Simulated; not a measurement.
## ZnO (P6_3mc): the host for defect calculations

Before any defect goes in: ZnO (P6_3mc) at rest, and how it screens a charge.

Program: an electronic-structure code. Level of theory: plane-wave PAW DFT, r2SCAN; relaxation of the host's cell and atoms; PAW set soft_1, in the first sound run; inputs show where later runs differ. Results are calculated unless marked as measured.

**1. Set-up**

Symmetry: P6_3mc, No. 186, hexagonal system. The conventional cell has a = 3.237 Å, b = 3.237 Å, c = 5.222 Å, α = 90.00°, β = 90.00°, γ = 120.00°. Nearest to Zn lie 4 O at 1.97 to 1.98 Å. O has 4 Zn at 1.97 to 1.98 Å nearest. Farther neighbours and most contacts between anions are not listed.

**2. Host cell relaxation**

Lattice and positions are set free, within the symmetry that the program keeps.

The input, cell/input.yaml:

```yaml
crystal:
  lattice:
    - [3.237351, 0.0, 0.0]
    - [-1.6186755, 2.8036282, 0.0]
    - [0.0, 0.0, 5.2220613]
  atoms:
    - { symbol: Zn, position: [0.66666667, 0.33333333, 0.5005917] }
    - { symbol: Zn, position: [0.33333333, 0.66666667, 0.0005917] }
    - { symbol: O, position: [0.66666667, 0.33333333, 0.8797183] }
    - { symbol: O, position: [0.33333333, 0.66666667, 0.3797183] }
basis:
  ecutwfc: 500
  xc_grid: 2
hamiltonian:
  xc: r2scan
  pseudopotentials: { kind: paw, paw: { folder: soft_1 } }
kpoints:
  mp_grid: { grid: [10, 10, 6] }
scf:
  occupations: { method: fixed }
  max_iter: 100
relax:
  f_tol: 0.005
  max_steps: 60
  cell: {}
output:
  forces: true
  stress: true
checkpoint:
  write: "../cell.run"
  compress: false
  write_wavefunctions: false
  write_every: 100000
```

Command:

```
$ dft run input.yaml --threads 32 --pin off --max-ram 84787MiB --backend cuda --events-out ev --progress --plain --runs-dir out --max-vram 78GiB
```

Numbers of over 12 decimals in the logs are rounded to 6 here.

The program printed:

```text
[... repeated set-up lines and file paths are left out, and long positions are rounded to six places ...]
Engine: dft, aarch64-unknown-linux-gnu
Pseudopotentials: kind: paw
Pseudopotential: Zn, paw, valence charge 12, recommended cutoff 500 eV (meta_gga), soft_1/Zn.paw
Pseudopotential: O, paw, valence charge 6, recommended cutoff 500 eV (meta_gga), soft_1/O.paw
Functional definition: r2SCAN
  parameter k0 = 0.174
  parameter k1 = 0.065
  parameter a1 = 4.9479
  exchange = r2scan_x(k0 = k0, k1 = k1, a1 = a1)
  correlation = r2scan_c
[...]
Crystal: 4 atoms, lattice volume = 47.397 Å³
Basis set: ecut = 500 eV, 1177 PW (Γ), exchange–correlation on 48×48×80 points (8 copies of the dense FFT grid, shifted against one another)
Bands: 22, of which v1, the nominal top of the filled ones, is band 18 counted from 1 (17 counted from 0)
Symmetry: 12 space group operations
Space group: P63mc (ITA 186), of the structure as read, at distance tolerance 3.6e-5 Å
k-points: 56 of 600 (time reversal used)
Non-local potential: Zn, projectors of the file, l = 0: 2, l = 1: 2, l = 2: 3, l = 3: 1
Non-local potential: O, projectors of the file, l = 0: 2, l = 1: 2, l = 2: 1
PAW form: soft (Blöchl's): semilocal exchange-correlation on the pseudo side does not see the compensation charge
PAW frozen core: Zn, regenerated for the run's functional (the file was generated under x = pbe(κ = 0.804, μ = 0.219515), c = pbe(β = 0.066725))
PAW frozen core: O, regenerated for the run's functional (the file was generated under x = pbe(κ = 0.804, μ = 0.219515), c = pbe(β = 0.066725))
PAW one-centre angular grid: Zn, 590 points (default); XC on 160 Gauss nodes
PAW one-centre angular grid: O, 302 points (default); XC on 160 Gauss nodes
Initial density: superposition of atomic densities (chi_scale 0.1, normalization cell, long waves kept (reshape's long-wave potential 0.00 eV rms))
Initial wavefunctions: pseudopotential atomic-orbital guess
[...]
Functional: x = r2scan, c = r2scan; τ floored in thin density (d = 2e-4 eV/Å³)
SCF iter   1: F=—  HF=-7790.854318 eV  |Δ(HF+E_count)|=         —  Δρ=1.24e-1  dr2=3.83e0  dr2_τ=8.62e-2  Hψ=5795
preconditioner: auto → Resta (q_TF=auto, 2.606 Å⁻¹)  ε∞=5.7  [insulator: Δε(μ)=1.673 eV  Ē_g=14.865 eV  n_scr=22 (ndim 8)  ℏωp=32.4 eV  f_vac=0.000  ε∞_Penn≈5.7]
SCF iter   2: F=—  HF=-7789.894420 eV  |Δ(HF+E_count)|=   9.60e-1  Δρ=3.01e-2  dr2=3.59e-1  dr2_τ=1.73e-2  Hψ=2858
[...]
SCF iter   9: F=-7789.864603 eV  HF=-7789.864603 eV  |Δ(HF+E_count)|=   1.92e-7  Δρ=7.76e-6  dr2=2.11e-8  dr2_τ=1.17e-9  Hψ=5592
SCF 1 converged in 9 iterations: F = -7789.864603 eV  dr2 = 2.11e-8
  greatest PAW one-centre occupation: 0.987 electrons in one spin orbital (limit 2), on the Zn atom at site 1 (counted from 0), in its partial waves of l = 2
relax step   1: F+E_penalty+E_count = -7789.86460267 eV  Δ(F+E_penalty+E_count) = +0.000e0 eV  max|allowed force component| = 6.085e-3 eV/Å  Δτ_max = 0.0000 Å  P = -0.498 GPa  Ω = 47.397 Å³  (9 SCF iters, dr2 threshold 1.00e-7 eV, accepted)
[... the SCF cycles and remarks between the steps are left out from here to the last step ...]
relax step   2: F+E_penalty+E_count = -7789.86489065 eV  Δ(F+E_penalty+E_count) = -2.880e-4 eV  max|allowed force component| = 6.223e-3 eV/Å  Δτ_max = 0.0004 Å  P = -0.235 GPa  Ω = 47.313 Å³  energy of the carried Pulay correction = +8.119e-5 eV  (4 SCF iters, dr2 threshold 4.00e-7 eV, accepted)
relax step   3: F+E_penalty+E_count = -7789.86502876 eV  Δ(F+E_penalty+E_count) = -1.381e-4 eV  max|allowed force component| = 4.030e-3 eV/Å  Δτ_max = 0.0005 Å  P = +0.006 GPa  Ω = 47.236 Å³  energy of the carried Pulay correction = +1.552e-4 eV  (5 SCF iters, dr2 threshold 1.38e-7 eV, accepted)
[...]
iter 1 solved again at ethr=1.13e-7 eV; its pass at ethr=3.10e-3 eV (dr2=4.05e-5 eV) is discarded
SCF iter   1: F=—  HF=-7789.864732 eV  |Δ(HF+E_count)|=         —  Δρ=2.14e-5  dr2=8.55e-8  dr2_τ=2.85e-8  Hψ=9381
[...]
SCF iter   2: F=—  HF=-7789.864841 eV  |Δ(HF+E_count)|=   1.08e-4  Δρ=1.48e-5  dr2=3.94e-8  dr2_τ=2.81e-9  Hψ=2292
SCF iter   3: F=—  HF=-7789.864841 eV  |Δ(HF+E_count)|=   1.30e-9  Δρ=2.55e-6  dr2=1.34e-9  dr2_τ=4.12e-10  Hψ=1977
SCF iter   4: F=—  HF=-7789.864841 eV  |Δ(HF+E_count)|=   2.51e-9  Δρ=1.02e-6  dr2=3.87e-10  dr2_τ=4.37e-11  Hψ=2128
SCF iter   5: F=—  HF=-7789.864841 eV  |Δ(HF+E_count)|=  2.02e-10  Δρ=6.17e-7  dr2=1.36e-10  dr2_τ=5.83e-12  Hψ=2127
SCF iter   6: F=-7789.864841 eV  HF=-7789.864841 eV  |Δ(HF+E_count)|=  1.29e-10  Δρ=1.91e-7  dr2=1.95e-11  dr2_τ=6.31e-13  Hψ=7044
SCF 4 converged in 6 iterations: F = -7789.864841 eV  dr2 = 1.95e-11
relax step   4: F+E_penalty+E_count = -7789.86484074 eV  Δ(F+E_penalty+E_count) = +1.880e-4 eV  max|allowed force component| = 4.052e-3 eV/Å  Δτ_max = 0.0000 Å  P = +0.006 GPa  Ω = 47.236 Å³  stress off target by 2.33e-2 GPa  SCF on the basis re-selected at this cell (its energy is not comparable with the rows above)  (6 SCF iters)
basis re-selected at this cell: Δ(F+E_penalty+E_count) = +1.880e-4 eV, ΔP = -0.000 GPa vs the last step (what re-selecting the basis moved, of the pressure what is left beyond the Pulay correction that the steps carried, after the strain that the cell walked [...]
SCF converged after 6 iterations
Free energy (F): -7789.864841 eV
Harris-Foulkes:  -7789.864841 eV  (|F-HF|=1.82e-12)
Internal energy: -7789.864841 eV  (E = F + TS)
E sigma→0 (E₀):  -7789.864841 eV
Fermi energy:    6.918175 eV
--- Per-component energies (eV) ---
  E_band       = 47.846821
  E_kinetic    = 629.975706
  E_local      = -4446.295322  (includes V_loc(G=0)·N_el)
  E_nonlocal   = 1767.647354
  E_hartree    = 1676.904727
  E_xc         = -280.241608
  E_vxc        = -304.725094  (∫ρ·V_xc dr)
  E_paw        = -4167.118773  (= ΣΔE_a)
  E_vpaw       = -970.513409  (= ΣTr[D̂ρ^β])
  E_aug_tail   = 0.000657  (compensation charges beyond the density's cutoff)
  E_vtau       = 17.947538  (kinetic-family band-sum trace: ∫τ·v_τ [+ j·A + Jᵃ·Aᵃ] dr)
  E_ewald      = -2970.308465
  E_core_change = -0.429116  (= ΣΔE_core)
  E_smearing   = -0.000000  (= −TS)
  E_closure    = -0.000000  (closes the sum)
  Σ components = -7789.864841   (vs F -7789.864841, Δ=0.00e0)
--- Forces (eV/Å), atoms counted from 1 ---
  atom   1  Zn     0.00000000     0.00000000    -0.00369246
  atom   2  Zn     0.00000000    -0.00000000    -0.00369246
  atom   3  O      0.00000000    -0.00000000     0.00441084
  atom   4  O     -0.00000000     0.00000000     0.00441084
  max |Σ_I F_I| component: 1.44e-3 eV/Å
--- Stress (GPa, compression-positive) ---
       -0.002171      -0.000000      -0.000000
        0.000000      -0.002171      -0.000000
       -0.000000      -0.000000       0.023265
  P = ⅓ Tr σ = 0.0063 GPa (0.063 kbar)
--- Band table (eV; the first three rows and the last of 56) ---
  k-point 0: bands = ["-12.2228", "-11.5049", "1.0669", "1.0669", "1.1205", "1.1882", "1.2735", "1.2735", "2.3282", "2.3282", "2.5355", [... rest cut ...]
  k-point 1: bands = ["-12.1770", "-11.5556", "1.0685", "1.0720", "1.0748", "1.0748", "1.2529", "1.2529", "2.3470", "2.3470", "2.5274", [... rest cut ...]
--- Relaxed structure (3 steps of the walk, 3 accepted, 1 SCFs on fresh bases) ---
  F+E_penalty+E_count = -7789.86484074 eV   max|allowed force component| = 4.052e-3 eV/Å   (the final SCF, on the basis selected at the relaxed cell)
  cell:  # Å, volume = 47.2360 Å³
    - [3.234895, 0.0, 0]
    - [-1.617448, 2.801502, 0]
    - [0.0, 0, 5.212208]
  atoms:
    - { symbol: Zn, position: [0.666667, 0.333333, 0.500418] }
    - { symbol: Zn, position: [0.333333, 0.666667, 0.000418] }
    - { symbol: O, position: [0.666667, 0.333333, 0.879892] }
    - { symbol: O, position: [0.333333, 0.666667, 0.379892] }
```

Wall time 2.5 s (1 × NVIDIA GB200 with 32 threads of Arm Neoverse V2, shared host); peak memory 1 GiB.

Relaxation path:

```csv
step,energy less that of the first step (eV),largest force component (eV/Å),pressure (GPa),volume (Å³)
1,0.0000,0.0061,-0.50,47.40
2,-0.0003,0.0062,-0.23,47.31
3,-0.0004,0.0040,0.01,47.24
4*,-0.0002,0.0041,0.01,47.24
```

Relaxation steps marked * repeat the geometry before them on a plane-wave basis chosen anew for their cell, so energy and pressure can jump there.

The run keeps the 12 symmetry operations that it works with, so distortions that break them were not tested.

| conventional cell, symmetrised | before | after | change |
| --- | --- | --- | --- |
| a (Å) | 3.237 | 3.235 | -0.1 % |
| b (Å) | 3.237 | 3.235 | -0.1 % |
| c (Å) | 5.222 | 5.212 | -0.2 % |
| volume (Å³/atom) | 11.85 | 11.81 | -0.3 % |

The relaxed structure:

```xyz
4
Lattice="3.2349 0.0000 0.0000 -1.6174 2.8015 0.0000 0.0000 0.0000 5.2122" Properties=species:S:1:pos:R:3 pbc="T T T"
Zn    1.6175    0.9338    2.6083
Zn    0.0000    1.8677    0.0022
O     1.6175    0.9338    4.5862
O     0.0000    1.8677    1.9801
```

Numbers from this step:

| Item | Value |
| --- | --- |
| pressure | 0.006307 GPa |

The cell shrank by 0.3 % in volume.

**3. Dielectric tensors of the host**

The response to a uniform electric field gives the electronic dielectric tensor.

This step: plane-wave PAW DFPT, PBEsol; dielectric tensors, Born charges and zone-centre modes of the host; PAW set soft_1.

The input, eps/input.yaml:

```yaml
crystal:
  lattice:
    - [3.2348953597, 0.0, 0.0]
    - [-1.6174476799, 2.8015015601, 0.0]
    - [0.0, 0.0, 5.2122082498]
  atoms:
    - { symbol: Zn, position: [0.6666666667, 0.3333333333, 0.5004175113] }
    - { symbol: Zn, position: [0.3333333333, 0.6666666667, 0.0004175113] }
    - { symbol: O, position: [0.6666666667, 0.3333333333, 0.8798924887] }
    - { symbol: O, position: [0.3333333333, 0.6666666667, 0.3798924887] }
basis:
  ecutwfc: 420
hamiltonian:
  xc: pbesol
  pseudopotentials: { kind: paw, paw: { folder: soft_1 }, xc_functional: pbe }
kpoints:
  mp_grid: { grid: [9, 9, 5] }
scf:
  occupations: { method: fixed }
  max_iter: 100
phonons:
  method: dfpt
  dielectric: true
  rigid_motions: translations
```

The program printed:

```text
[...]
Crystal: 4 atoms, lattice volume = 47.236 Å³
Basis set: ecut = 420 eV, 941 PW (Γ), exchange–correlation on 48×48×72 points (8 copies of the dense FFT grid, shifted against one another)
Bands: 22, of which v1, the nominal top of the filled ones, is band 18 counted from 1 (17 counted from 0)
Symmetry: 12 space group operations
k-points: 115 of 405 (irreducible under 2 space group operations, time reversal used)
[...]
SCF iter   1: F=—  HF=-7685.185201 eV  |Δ(HF+E_count)|=         —  Δρ=1.10e-1  dr2=3.03e0  Hψ=11917
[...]
SCF iter   2: F=—  HF=-7684.362580 eV  |Δ(HF+E_count)|=   8.23e-1  Δρ=2.22e-2  dr2=2.12e-1  Hψ=5756
[...]
SCF iter  11: F=-7684.261888 eV  HF=-7684.261888 eV  |Δ(HF+E_count)|=  2.80e-10  Δρ=2.58e-7  dr2=2.54e-11  Hψ=15663
SCF 1 converged in 11 iterations: F = -7684.261888 eV  dr2 = 2.54e-11
[...]
the response reads at least the filled bands of the reference SCF and the lowest empty band at each k-point, and that SCF's band table does not vouch for those bands. The notice of the band table in this run's record says why
[...]
NSCF: frozen V_eff on 1 k-points
[...]
NSCF: frozen V_eff on 36 k-points, pencils in batches of 32, up to order 88
[...]
DFPT response loops at q = (0, 0, 0) (fractional): preconditioner auto → Resta (q_TF=auto, 2.608 Å⁻¹)  ε∞=9.3 (no band partly filled); β = 1.00, the filter's whole step (`scf.mixing.beta` (0.50) is not read by the response loops at its default; [...]
[...]
DFPT response loops at Γ: preconditioner auto → Resta (q_TF=auto, 2.608 Å⁻¹)  ε∞=9.3 (no band partly filled); β = 1.00, the filter's whole step (`scf.mixing.beta` (0.50) is not read by the response loops at its default; [...]
── the response to a field inside a basis, on 14×14×8 k-points: an SCF that follows is theirs, and a resumed run solves both again ──
[...]
Bands: 19, of which v1, the nominal top of the filled ones, is band 18 counted from 1 (17 counted from 0)
k-points: 224
[...]
Eigensolver: Dense (224 Hₖ)
SCF iter   1: F=—  HF=-7684.261032 eV  |Δ(HF+E_count)|=         —  Δρ=4.01e-4  dr2=1.54e-5
[...]
SCF iter   5: F=-7684.261030 eV  HF=-7684.261030 eV  |Δ(HF+E_count)|=   9.60e-8  Δρ=1.30e-5  dr2=3.27e-8
SCF 1 converged in 5 iterations: F = -7684.261030 eV  dr2 = 3.27e-8
[...]
WARN: field response: ε∞ stands inside a basis, on 14×14×8 points; [...]
SCF converged after 11 iterations
Free energy (F): -7684.261888 eV
[...]
Internal energy: -7684.261888 eV  (E = F + TS)
E sigma→0 (E₀):  -7684.261888 eV
Fermi energy:    7.140223 eV
[...]
--- Band table (eV; the first three rows and the last of 115) ---
[...]
--- Phonons (Γ-DFPT): 4 representative perturbations + reference (Σ response iterations 24) ---
  k mesh reduced under 2 symmetry operations, with k and −k counted as one. Each operation leaves every solved perturbation unchanged. A smaller set is not considered because the run solves the response to a homogeneous field
  ASR residual: 2.055e-4 → 0.000e0 eV/Å²; symmetrization residual: 2.175e-9 eV/Å²
  ASR residual per site (eV/Å²): 8.71e-5 8.71e-5 2.05e-4 2.05e-4
  Γ frequencies (cm⁻¹): 0.00 0.00 0.00 88.84 88.84 250.56 366.77 387.32 387.32 419.01 419.01 528.47
  ε∞ (high-frequency dielectric tensor):
        5.303922     0.000000    -0.000000
        0.000000     5.303922     0.000000
       -0.000000     0.000000     5.342954
  ε⁰ (static dielectric tensor: ions relaxed, cell fixed):
       10.108048     0.000000    -0.000000
        0.000000    10.108048    -0.000000
       -0.000000    -0.000000    10.971661
  ε⁰ − ε∞ (ionic part):
        4.804126    -0.000000    -0.000000
       -0.000000     4.804126    -0.000000
       -0.000000    -0.000000     5.628707
  softest optical mode at Γ: 88.84 cm⁻¹; the repairs (sum rule, projections) moved no ω² at Γ by more than (1.87 cm⁻¹)²
  Born effective charges Z* (e; rows j = field, columns β = displacement):
    site 0:
         2.10864   -0.00000   -0.00000
         0.00000    2.10864    0.00000
        -0.00000    0.00000    2.16135
    site 1:
         2.10864   -0.00000   -0.00000
         0.00000    2.10864   -0.00000
        -0.00000   -0.00000    2.16135
    site 2:
        -2.10864    0.00000    0.00000
        -0.00000   -2.10864   -0.00000
         0.00000    0.00000   -2.16135
    site 3:
        -2.10864    0.00000    0.00000
        -0.00000   -2.10864   -0.00000
         0.00000   -0.00000   -2.16135
  Z* charge neutrality: 1.723e-3 e pre-enforcement
  solved inside a basis spanned on kpoints, on 14×14×8 k-points transformed towards the longest dipole: ε∞ is read to err by 1.7e-2, Z* by 1.3e-2 e (field_mesh: kpoints solves on kpoints); Z* is corrected for what the basis lacks
  optical modes at Γ without the LO–TO term, one row a degenerate level:
      ω (cm⁻¹)  modes    IR ((D/Å)²/amu)
         88.84      2             0.0000
        250.56      1             0.0000
        366.77      1            16.7694
        387.32      2            31.9230
        419.01      2             0.0000
        528.47      1             0.0000
  optical modes at Γ + LO–TO along q̂ = [1.0000, 0.0000, 0.0000]:
      ω (cm⁻¹)  modes    IR ((D/Å)²/amu)
         88.84      2             0.0000
        250.56      1             0.0000
        366.77      1            16.7694
        387.32      1            15.9615
        419.01      2             0.0000
        528.47      1             0.0000
        534.70      1            15.9615
  optical modes at Γ + LO–TO along q̂ = [0.0000, 1.0000, 0.0000]:
      ω (cm⁻¹)  modes    IR ((D/Å)²/amu)
         88.84      2             0.0000
        250.56      1             0.0000
        366.77      1            16.7694
        387.32      1            15.9615
        419.01      2             0.0000
        528.47      1             0.0000
        534.70      1            15.9615
  optical modes at Γ + LO–TO along q̂ = [0.0000, 0.0000, 1.0000]:
      ω (cm⁻¹)  modes    IR ((D/Å)²/amu)
         88.84      2             0.0000
        250.56      1             0.0000
        387.32      2            31.9230
        419.01      2             0.0000
        525.58      1            16.7694
        528.47      1             0.0000
```

It took 10 s on 1 × NVIDIA GB200 with 32 threads; peak memory 2.4 GiB; 84 s of CPU time.

Electronic dielectric tensor:

```
5.30 0.00 0.00
0.00 5.30 0.00
0.00 0.00 5.34
```

Static dielectric tensor:

```
10.11  0.00  0.00
 0.00 10.11  0.00
 0.00  0.00 10.97
```

The principal values of the electronic dielectric tensor are 5.30, 5.30 and 5.34. The principal values of the static dielectric tensor are 10.11, 10.11 and 10.97.

(Continued in part 2 of 3.)

[Logs are printed without paths, hosts, clocks, repeated set-up lines and the standing remarks that a program may print on its own settings, such as how far it seeks lower states.]

[Hosts, paths, dates, database ids (printed as entryN), source tags and the programs' standing remarks are cut or masked in the printed files.]

[Runs of the host that timed out are not shown.]

[For some hosts the program warned that the k-mesh of the response run may be too coarse for force constants and the static dielectric constant; such warnings are not always shown.]
